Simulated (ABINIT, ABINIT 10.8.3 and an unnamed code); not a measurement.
# MgF2 (Sellaite): Bethe-Salpeter spectra with ABINIT

How far does the k mesh set the exciton binding of MgF2 (Sellaite)?

Calculated with ABINIT 10.8.3 and the unnamed code; PBEsol and many-body steps on it, plane waves.

This is a report of a sequence of runs, with most program output left out.

## Step 1: Set-up

It takes space group P4_2/mnm (No. 136, tetragonal). The conventional cell has a = 4.625 Å, b = 4.625 Å, c = 3.052 Å, α = 90.00°, β = 90.00°, γ = 90.00°. Nearest to Mg lie 6 F at 1.98 to 2.00 Å. Nearest to F lie 3 Mg at 1.98 to 2.00 Å. Farther neighbours and most contacts between anions are not listed.

The cell and positions come from the Crystallography Open Database and are kept as given unless a step says otherwise.

## Step 2: Empty states on the mesh, 2×2×4 mesh, 60 bands

This step: ABINIT 10.8.3; DFT, PBEsol, plane waves, norm-conserving pseudopotentials.

The sums over transitions need many empty states on a uniform mesh; this step solves for them.

Contents of run.abi:

```
acell 3*1.0 Angstrom
rprim 
  4.625000000000 0.000000000000 0.000000000000
  0.000000000000 4.625000000000 0.000000000000
  0.000000000000 0.000000000000 3.052000000000
ntypat 2
znucl 12 9
natom 6
typat 1 1 2 2 2 2
xred 
  0.000000000000 0.000000000000 0.000000000000
  0.500000000000 0.500000000000 0.500000000000
  0.303000000000 0.303000000000 0.000000000000
  0.197000000000 0.803000000000 0.500000000000
  0.697000000000 0.697000000000 0.000000000000
  0.803000000000 0.197000000000 0.500000000000
pp_dirpath "pseudos"
pseudos "Mg.upf, F.upf"
ecut 38
ngkpt 2 2 4
nshiftk 1
shiftk 0 0 0
kptopt 1
chksymbreak 0
iscf -2
irdden 1
istwfk *1
nband 60
nbdbuf 4
tolwfr 1e-09
nstep 60
prtvol 0
indata_prefix "in"
outdata_prefix "out"
tmpdata_prefix "tmp"
```

Started as:

```console
$ OMP_NUM_THREADS=1 mpirun -n 4 abinit run.abi > log
```

This step gave:

```yaml
gap: 6.970 eV
k_of_the_valence_top: 0, 0, 0
k_of_the_conduction_bottom: 0, 0, 0
least_direct_gap: 6.970 eV
k_points_computed: 9
lowest_point_of_the_top_converged_band_above_the_valence_top: 34.21 eV
```

On this mesh the gap is 6.970 eV.

The density comes from a self-consistent run that is not shown.

## Step 3: Screening, 2×2×4 mesh, 56 bands, screening to 98 eV

The RPA dielectric matrix is built and inverted for each q.

This step: RPA screening on PBEsol, plane waves, norm-conserving pseudopotentials.

Changes to run.abi since step 2:

```diff
@@ -24,10 +24,11 @@
 chksymbreak 0
-iscf -2
-irdden 1
 istwfk *1
-nband 60
-nbdbuf 4
-tolwfr 1e-09
-nstep 60
-prtvol 0
+occopt 1
+irdwfk 1
+optdriver 3
+nband 56
+ecuteps 3.6
+inclvkb 2
+awtr 1
+symchi 1
 indata_prefix "in"
```

Numbers from this step:

- ε∞ with local fields, on this mesh, along the program's q direction: 1.936
- the same without local fields: 1.997
- plasma frequency: 31.84 eV
- plane waves in the screening matrix: 145

Local fields lower ε∞ by 3 %. On a Γ-centred mesh this coarse the value itself is usually too large, while a short band sum pulls it down.

## Step 4: Self-energy, 2×2×4 mesh, 56 bands, screening to 98 eV

The self-energy is evaluated for the states that the input lists, and the levels follow from it, in one-shot runs by the linearised quasiparticle equation.

This step: G0W0 on PBEsol, plane waves, norm-conserving pseudopotentials.

Changes to run.abi since step 3:

```diff
@@ -27,8 +27,15 @@
 irdwfk 1
-optdriver 3
+optdriver 4
 nband 56
+gwcalctyp 0
+ecutsigx 38
+symsigma 1
+nkptgw 1
+kptgw 
+  0.0000000000 0.0000000000 0.0000000000
+bdgw 
+  22 27
 ecuteps 3.6
-inclvkb 2
-awtr 1
-symchi 1
+irdscr 1
+ppmodel 1
 indata_prefix "in"
```

This step gave:

```yaml
g0w0_gap_on_the_points_computed: 11.52 eV
starting_gap_on_the_mesh: 6.970 eV
k_of_the_valence_top: 0, 0, 0
k_of_the_conduction_bottom: 0, 0, 0
least_direct_g0w0_gap_on_the_computed_points: 11.52 eV
```

The gap on the mesh goes from 6.97 eV to 11.52 eV, a correction of +4.55 eV.

The gap opens by 4.554 eV; the next steps shift the empty bands rigidly by 4.554 eV.

## Step 5: Excitons

Optical absorption needs the electron-hole interaction, solved here in a basis of vertical transitions on the mesh.

This step: Bethe-Salpeter equation on PBEsol with a scissors shift, plane waves, norm-conserving pseudopotentials.

Changes to run.abi since step 4:

```diff
@@ -27,15 +27,17 @@
 irdwfk 1
-optdriver 4
-nband 56
-gwcalctyp 0
-ecutsigx 38
-symsigma 1
-nkptgw 1
-kptgw 
-  0.0000000000 0.0000000000 0.0000000000
-bdgw 
-  22 27
+optdriver 99
+bs_calctype 1
+mbpt_sciss 4.554 eV
+bs_loband 13
+nband 28
+bs_exchange_term 1
+bs_coulomb_term 11
+bs_coupling 0
+bs_algorithm 1
+bs_freq_mesh 0 18 0.1 eV
+zcut 0.15 eV
 ecuteps 3.6
+ecutwfn 19
+inclvkb 2
 irdscr 1
-ppmodel 1
 indata_prefix "in"
```

Numbers from this step:

* direct gap of the transition levels: 11.52 eV
* transitions in the window: 768
* first strong exciton (over a fiftieth of the strongest listed): 9.689 eV
* lowest state: 9.360 eV
* binding of the lowest state below the direct gap: 2.164 eV
* Coulomb term of one mesh cell: 2.081 eV

The binding is 1.0 times the screened Coulomb term of one mesh cell (2.08 eV), so it is not shown settled.

The lowest state lies at 9.360 eV, 2.164 eV under the direct gap.

Lines within 3 meV are set at the lowest of them, and the highest group, which the list may cut short, is left out. Exciton lines, with heights relative to the strongest:

```csv
position (eV),lines merged,"oscillator strength, relative"
9.360,1,0.0
9.689,1,90
9.693,1,88
10.134,1,100
10.568,2,0.0
11.170,1,0.0
11.224,1,0.0
11.289,1,0.0
11.317,1,2.5
11.330,1,1.8
11.544,1,0.0
11.581,1,72
11.593,1,69
11.710,1,0.0
```

The ε₂ has structure finer than the step of the table below, so its rows give means over 0.5 eV, whole bins alone (the curve runs from 0 to 18 eV). Peaks (eV: height): BSE 9.70: 3.18, 10.10: 1.99, 11.60: 2.56, 12.20: 2.85, 14.20: 1.09, 15.90: 1.15, 17.30: 1.15; no electron-hole interaction 11.90: 0.853, 13.70: 1.13, 14.30: 0.945, 14.90: 1.32, 15.60: 1.11, 16.00: 1.51, 17.10: 1.59; Kohn-Sham, no shift 10.40: 1.25, 11.00: 1.12, 11.50: 1.51, 12.60: 1.60, 13.50: 2.11, 14.90: 1.71, 15.50: 1.23.

Mean over the three Cartesian directions of q; broadening 0.15 eV; transition window only. Limits: finite bands, cutoff and mesh; coarse k mesh; exciton not shown settled in the k mesh. ε₂ against photon energy; means over each step:

```csv
photon energy (eV),BSE,no electron-hole interaction,"Kohn-Sham, no shift"
0.5,4.8e-4,2.1e-4,5.9e-4
1.0,9.5e-4,3.9e-4,0.00119
1.5,0.00147,6.1e-4,0.00183
2.0,0.00203,8.1e-4,0.00253
2.5,0.00264,0.00105,0.00333
3.0,0.00332,0.00128,0.00425
3.5,0.00411,0.00155,0.00539
4.0,0.00503,0.00184,0.00684
4.5,0.00615,0.00215,0.00880
5.0,0.00756,0.00251,0.0116
5.5,0.00935,0.00291,0.0163
6.0,0.0117,0.00340,0.0254
6.5,0.0151,0.00392,0.0524
7.0,0.0201,0.00458,0.295
7.5,0.0282,0.00539,0.604
8.0,0.0431,0.00640,0.230
8.5,0.0775,0.00773,0.133
9.0,0.206,0.00951,0.640
9.5,1.53,0.0122,0.595
10.0,1.82,0.0164,0.698
10.5,0.556,0.0247,0.891
11.0,0.350,0.0479,0.898
11.5,1.59,0.230,1.18
12.0,1.66,0.623,0.995
12.5,1.14,0.273,1.35
13.0,0.549,0.125,1.04
13.5,0.633,0.569,1.94
14.0,0.833,0.600,1.21
14.5,0.876,0.688,0.999
15.0,0.675,0.922,1.33
15.5,0.648,0.872,1.06
16.0,0.958,1.16,0.689
16.5,0.650,1.01,0.536
17.0,0.922,1.32,0.461
17.5,0.799,1.00,0.304
```

## Step 6: Triplet (no exchange term)

Changes to run.abi since step 5:

```diff
@@ -30,5 +30,5 @@
 mbpt_sciss 4.554 eV
-bs_loband 13
-nband 28
-bs_exchange_term 1
+bs_loband 14
+nband 26
+bs_exchange_term 0
 bs_coulomb_term 11
@@ -36,3 +36,3 @@
 bs_algorithm 1
-bs_freq_mesh 0 18 0.1 eV
+bs_freq_mesh 0 16 0.1 eV
 zcut 0.15 eV
```

The lowest triplet lies at 9.366 eV; without spin-orbit coupling triplets are dark, so no spectrum is read. It stands above the singlet of this mesh, which can only come from a narrower window.

## Step 7: Beyond Tamm-Dancoff

Changes to run.abi since step 6:

```diff
@@ -32,5 +32,5 @@
 nband 26
-bs_exchange_term 0
+bs_exchange_term 1
 bs_coulomb_term 11
-bs_coupling 0
+bs_coupling 1
 bs_algorithm 1
```

Numbers from this step:

```
direct gap of the transition levels              : 11.52 eV
transitions in the window                        : 352
lowest state                                     : 9.4 eV
binding of the lowest state below the direct gap : 2.124 eV
Coulomb term of one mesh cell                    : 2.081 eV
```

The binding is 1.0 times the screened Coulomb term of one mesh cell (2.08 eV), so it is not shown settled.

The lowest state lies at 9.400 eV, 2.124 eV under the direct gap.

## Step 8: Dielectric constant by perturbation theory

This step: unnamed code; DFT, PBEsol, linear response to an electric field, plane waves, PAW.

ε∞ sets how strongly the crystal screens. Perturbation theory gives it with local fields and without a sum over empty bands.

Contents of input.yaml:

```yaml
crystal:
  lattice:
    - [4.625, 0.0, 0.0]
    - [0.0, 4.625, 0.0]
    - [0.0, 0.0, 3.052]
  atoms:
    - { symbol: Mg, position: [0.0, 0.0, 0.0] }
    - { symbol: Mg, position: [0.5, 0.5, 0.5] }
    - { symbol: F, position: [0.303, 0.303, 0.0] }
    - { symbol: F, position: [0.197, 0.803, 0.5] }
    - { symbol: F, position: [0.697, 0.697, 0.0] }
    - { symbol: F, position: [0.803, 0.197, 0.5] }
kpoints:
  mp_grid: { grid: [6, 6, 8] }
hamiltonian:
  xc: pbesol
scf:
  occupations: { method: fixed }
dielectric: {}
```

Started as:

```console
$ dft run input.yaml --threads 4 --pin off --max-ram 7372MiB --backend cpu --events-out ev --progress --plain --runs-dir out
```

Wall time 22 s (4 threads); peak memory 0.85 GiB.

The field response gives a mean ε∞ of 2.04, which the model screening below takes as its input.

## Step 9: Model screening

This step: ABINIT 10.8.3; Bethe-Salpeter equation on PBEsol with a scissors shift, plane waves, norm-conserving pseudopotentials.

Changes to run.abi since step 7:

```diff
@@ -30,9 +30,9 @@
 mbpt_sciss 4.554 eV
-bs_loband 14
-nband 26
+bs_loband 13
+nband 28
 bs_exchange_term 1
-bs_coulomb_term 11
-bs_coupling 1
-bs_algorithm 1
-bs_freq_mesh 0 16 0.1 eV
+bs_coulomb_term 21
+bs_coupling 0
+bs_algorithm 2
+bs_freq_mesh 0 18 0.1 eV
 zcut 0.15 eV
@@ -41,3 +41,6 @@
 inclvkb 2
-irdscr 1
+mdf_epsinf 2.04
+irdden 1
+bs_haydock_niter 300
+bs_haydock_tol -0.02 0
 indata_prefix "in"
```

Started as:

```console
$ OMP_NUM_THREADS=1 mpirun -n 4 abinit run.abi > log
```

Numbers from this step:

```
direct gap of the transition levels : 11.52 eV
transitions in the window           : 768
Coulomb term of one mesh cell       : 1.974 eV
```

## Step 10: Empty states on the mesh, 4×4×4 mesh, 42 bands

This step: DFT, PBEsol, plane waves, norm-conserving pseudopotentials.

Changes to run.abi since step 9:

```diff
@@ -19,28 +19,15 @@
 ecut 38
-ngkpt 2 2 4
+ngkpt 4 4 4
 nshiftk 1
-shiftk 0 0 0
-kptopt 1
+shiftk 0.11 0.21 0.31
+kptopt 3
 chksymbreak 0
+iscf -2
+irdden 1
 istwfk *1
-occopt 1
-irdwfk 1
-optdriver 99
-bs_calctype 1
-mbpt_sciss 4.554 eV
-bs_loband 13
-nband 28
-bs_exchange_term 1
-bs_coulomb_term 21
-bs_coupling 0
-bs_algorithm 2
-bs_freq_mesh 0 18 0.1 eV
-zcut 0.15 eV
-ecuteps 3.6
-ecutwfn 19
-inclvkb 2
-mdf_epsinf 2.04
-irdden 1
-bs_haydock_niter 300
-bs_haydock_tol -0.02 0
+nband 42
+nbdbuf 4
+tolwfr 1e-09
+nstep 60
+prtvol 0
 indata_prefix "in"
```

This step gave:

```
gap                                                           : 7.237 eV
k of the valence top                                          : 0.0275, 0.0525, 0.0775
k of the conduction bottom                                    : 0.0275, 0.0525, 0.0775
least direct gap                                              : 7.237 eV
k points computed                                             : 64
lowest point of the top converged band, above the valence top : 20.48 eV
```

On this mesh the gap is 7.237 eV.

## Step 11: Denser, shifted k mesh (4×4×4)

This step: Bethe-Salpeter equation on PBEsol with a scissors shift, plane waves, norm-conserving pseudopotentials.

Changes to run.abi since step 10:

```diff
@@ -24,10 +24,23 @@
 chksymbreak 0
-iscf -2
+istwfk *1
+occopt 1
+irdwfk 1
+optdriver 99
+bs_calctype 1
+mbpt_sciss 4.554 eV
+bs_loband 13
+nband 28
+bs_exchange_term 1
+bs_coulomb_term 21
+bs_coupling 0
+bs_algorithm 2
+bs_freq_mesh 0 18 0.1 eV
+zcut 0.15 eV
+ecuteps 3
+ecutwfn 19
+inclvkb 2
+mdf_epsinf 2.04
 irdden 1
-istwfk *1
-nband 42
-nbdbuf 4
-tolwfr 1e-09
-nstep 60
-prtvol 0
+bs_haydock_niter 300
+bs_haydock_tol -0.02 0
 indata_prefix "in"
```

This step gave:

* direct gap of the transition levels: 11.79 eV
* transitions in the window: 3072
* Coulomb term of one mesh cell: 1.244 eV

The ε₂ has structure finer than the step of the table below, so its rows give means over 0.5 eV, whole bins alone (the curve runs from 0 to 18 eV). Peaks (eV: height): BSE 10.40: 4.33, 10.80: 3.23; no electron-hole interaction 13.80: 0.808, 17.30: 1.32; Kohn-Sham, no shift 9.20: 0.818, 14.20: 1.47.

Mean over the three Cartesian directions of q; broadening 0.15 eV; transition window only. Limits: finite bands, cutoff and mesh; coarse k mesh; exciton not shown settled in the k mesh. ε₂ against photon energy; means over each step:

```csv
photon energy (eV),BSE,no electron-hole interaction,"Kohn-Sham, no shift"
0.5,4.5e-4,1.9e-4,5.4e-4
1.0,9.1e-4,3.8e-4,0.00113
1.5,0.00138,5.9e-4,0.00172
2.0,0.00191,8.0e-4,0.00238
2.5,0.00245,0.00102,0.00311
3.0,0.00309,0.00125,0.00393
3.5,0.00379,0.00150,0.00493
4.0,0.00463,0.00177,0.00614
4.5,0.00561,0.00208,0.00771
5.0,0.00682,0.00241,0.00978
5.5,0.00836,0.00279,0.0127
6.0,0.0103,0.00323,0.0174
6.5,0.0129,0.00373,0.0261
7.0,0.0166,0.00432,0.0521
7.5,0.0220,0.00504,0.203
8.0,0.0307,0.00593,0.387
8.5,0.0460,0.00704,0.628
9.0,0.0781,0.00846,0.761
9.5,0.171,0.0104,0.698
10.0,0.839,0.0132,0.687
10.5,3.11,0.0175,0.892
11.0,1.81,0.0255,0.982
11.5,0.859,0.0474,0.963
12.0,0.847,0.187,1.13
12.5,0.685,0.353,1.21
13.0,0.909,0.608,1.27
13.5,0.767,0.756,1.25
14.0,0.733,0.716,1.34
14.5,0.660,0.672,1.35
15.0,0.683,0.865,1.06
15.5,0.698,0.994,1.03
16.0,0.702,0.950,0.802
16.5,0.723,1.12,0.537
17.0,0.705,1.19,0.338
17.5,0.667,1.28,0.197
```

## Step 12: Empty states on the mesh, 4×4×6 mesh, 42 bands

This step: DFT, PBEsol, plane waves, norm-conserving pseudopotentials.

Changes to run.abi since step 11:

```diff
@@ -19,3 +19,3 @@
 ecut 38
-ngkpt 4 4 4
+ngkpt 4 4 6
 nshiftk 1
@@ -24,23 +24,10 @@
 chksymbreak 0
+iscf -2
+irdden 1
 istwfk *1
-occopt 1
-irdwfk 1
-optdriver 99
-bs_calctype 1
-mbpt_sciss 4.554 eV
-bs_loband 13
-nband 28
-bs_exchange_term 1
-bs_coulomb_term 21
-bs_coupling 0
-bs_algorithm 2
-bs_freq_mesh 0 18 0.1 eV
-zcut 0.15 eV
-ecuteps 3
-ecutwfn 19
-inclvkb 2
-mdf_epsinf 2.04
-irdden 1
-bs_haydock_niter 300
-bs_haydock_tol -0.02 0
+nband 42
+nbdbuf 4
+tolwfr 1e-09
+nstep 60
+prtvol 0
 indata_prefix "in"
```

This step gave:

* gap: 7.120 eV
* k of the valence top: 0.0275, 0.0525, 0.0517
* k of the conduction bottom: 0.0275, 0.0525, 0.0517
* least direct gap: 7.120 eV
* k points computed: 96
* lowest point of the top converged band, above the valence top: 20.29 eV

On this mesh the gap is 7.120 eV.

## Step 13: Denser, shifted k mesh (4×4×6)

This step: Bethe-Salpeter equation on PBEsol with a scissors shift, plane waves, norm-conserving pseudopotentials.

Changes to run.abi since step 12:

```diff
@@ -24,10 +24,23 @@
 chksymbreak 0
-iscf -2
+istwfk *1
+occopt 1
+irdwfk 1
+optdriver 99
+bs_calctype 1
+mbpt_sciss 4.554 eV
+bs_loband 13
+nband 28
+bs_exchange_term 1
+bs_coulomb_term 21
+bs_coupling 0
+bs_algorithm 2
+bs_freq_mesh 0 18 0.1 eV
+zcut 0.15 eV
+ecuteps 3
+ecutwfn 19
+inclvkb 2
+mdf_epsinf 2.04
 irdden 1
-istwfk *1
-nband 42
-nbdbuf 4
-tolwfr 1e-09
-nstep 60
-prtvol 0
+bs_haydock_niter 300
+bs_haydock_tol -0.02 0
 indata_prefix "in"
```

This step gave:

```
direct gap of the transition levels : 11.67 eV
transitions in the window           : 4608
Coulomb term of one mesh cell       : 1.087 eV
```

## Step 14: Negative scissors

Changes to run.abi since step 13:

```diff
@@ -19,6 +19,6 @@
 ecut 38
-ngkpt 4 4 6
+ngkpt 2 2 4
 nshiftk 1
-shiftk 0.11 0.21 0.31
-kptopt 3
+shiftk 0 0 0
+kptopt 1
 chksymbreak 0
@@ -29,18 +29,15 @@
 bs_calctype 1
-mbpt_sciss 4.554 eV
-bs_loband 13
-nband 28
+mbpt_sciss -3.0 eV
+bs_loband 15
+nband 26
 bs_exchange_term 1
-bs_coulomb_term 21
+bs_coulomb_term 11
 bs_coupling 0
-bs_algorithm 2
-bs_freq_mesh 0 18 0.1 eV
+bs_algorithm 1
+bs_freq_mesh 0 7 0.05 eV
 zcut 0.15 eV
-ecuteps 3
+ecuteps 3.6
 ecutwfn 19
 inclvkb 2
-mdf_epsinf 2.04
-irdden 1
-bs_haydock_niter 300
-bs_haydock_tol -0.02 0
+irdscr 1
 indata_prefix "in"
```

The run ended normally, though the input holds a fault or crude settings.

The fault put into this input: negative scissors.

## Step 15: The runs together

```csv
run,mesh,transitions,broadening (eV),direct gap (eV),lowest state (eV),binding (eV),mesh cell's term (eV),tallest peak (eV),height
excitons,2×2×4,768,0.15,11.524,9.360,2.164,2.081,9.70,3.18
triplet (no exchange term),2×2×4,352,0.15,11.524,9.366,2.158,2.081,-,-
beyond Tamm-Dancoff,2×2×4,352,0.15,11.524,9.400,2.124,2.081,9.70,2.42
model screening,2×2×4,768,0.15,11.524,-,-,1.974,9.80,2.91
"denser, shifted k mesh (4×4×4)",4×4×4,3072,0.15,11.790,-,-,1.244,10.40,4.33
"denser, shifted k mesh (4×4×6)",4×4×6,4608,0.15,11.674,-,-,1.087,10.40,3.98
```

## Step 16: What came out

```yaml
excitons: lowest state 9.360 eV (not settled in the k mesh)
triplet_no_exchange_term: lowest state 9.366 eV (not settled in the k mesh)
beyond_tamm_dancoff: lowest state 9.400 eV (not settled in the k mesh)
model_screening: tallest peak 9.8 eV
denser_shifted_k_mesh_4x4x4: tallest peak 10.4 eV
denser_shifted_k_mesh_4x4x6: tallest peak 10.4 eV
```

What this shows: On the 2×2×4 mesh the lowest exciton lies at 9.360 eV, 2.164 eV below the direct gap; one cell of the mesh carries a screened Coulomb term of 2.08 eV by a cubic estimate, rough for this lattice, so this binding is not shown settled. That state is dark or weak; the first strong one lies at 9.689 eV. Bindings below are those of the lowest state. Triplet (no exchange term), against «excitons (2×2×4)»: the lowest state stays within 0.01 eV (keys changed: bs_loband, nband, bs_exchange_term and bs_freq_mesh). Triplets are dark. Beyond Tamm-Dancoff, against «excitons (2×2×4)»: the lowest state moves by +0.040 eV (keys changed: bs_loband, nband, bs_coupling and bs_freq_mesh). Model screening, against «excitons (2×2×4)»: the tallest peak goes from 9.70 eV to 9.80 eV (keys changed: bs_coulomb_term, bs_algorithm, irdscr, mdf_epsinf, irdden, bs_haydock_niter and bs_haydock_tol). Denser, shifted k mesh (4×4×4), against «model screening (2×2×4)»: the tallest peak goes from 9.80 eV to 10.40 eV (keys changed: ngkpt, shiftk, kptopt and ecuteps). Denser, shifted k mesh (4×4×6), against «denser, shifted k mesh (4×4×4)»: the tallest peak stays (keys changed: ngkpt). For «beyond Tamm-Dancoff» the program prints the energy to 0.01 eV alone, so further digits and smaller shifts mean nothing. A rigid shift treats all transitions alike. In the G0W0 table the openings from the upper filled bands to the empty bands at the same k run from +4.54 to +4.99 eV (median +4.98), where the shift is +4.55 eV, so peaks stand off by such differences. Lines within a few meV of each other can be one level split by numerical noise, or distinct levels. Screening is static and electronic alone, and only transitions inside the band window count. The 2×2×4 mesh is coarse for this cell, which bears on the long-range parts of exchange and screening.

[Paths, hosts, dates, memory and timing lines, banners, echoed tables and standing remarks are left out of the program output.]

[Logs are printed without paths, hosts, clocks, repeated set-up lines and the standing remarks that a program may print on its own settings, such as how far it seeks lower states.]

[Runs of the session that timed out or met a known fault of the program may be left out.]

[Hosts, paths, dates, database ids (printed as entryN), source tags and the programs' standing remarks are cut or masked in the printed files.]

[G0W0 gaps are taken among the corrected bands and points alone; a level outside them can change the order at an edge.]

[Where the unnamed code stands beside ABINIT at settings called matched, ABINIT's density can come from a denser mesh and the files from another edition; pairs whose starting gaps differed by over 0.03 eV were left out, so agreement reads better than it is.]
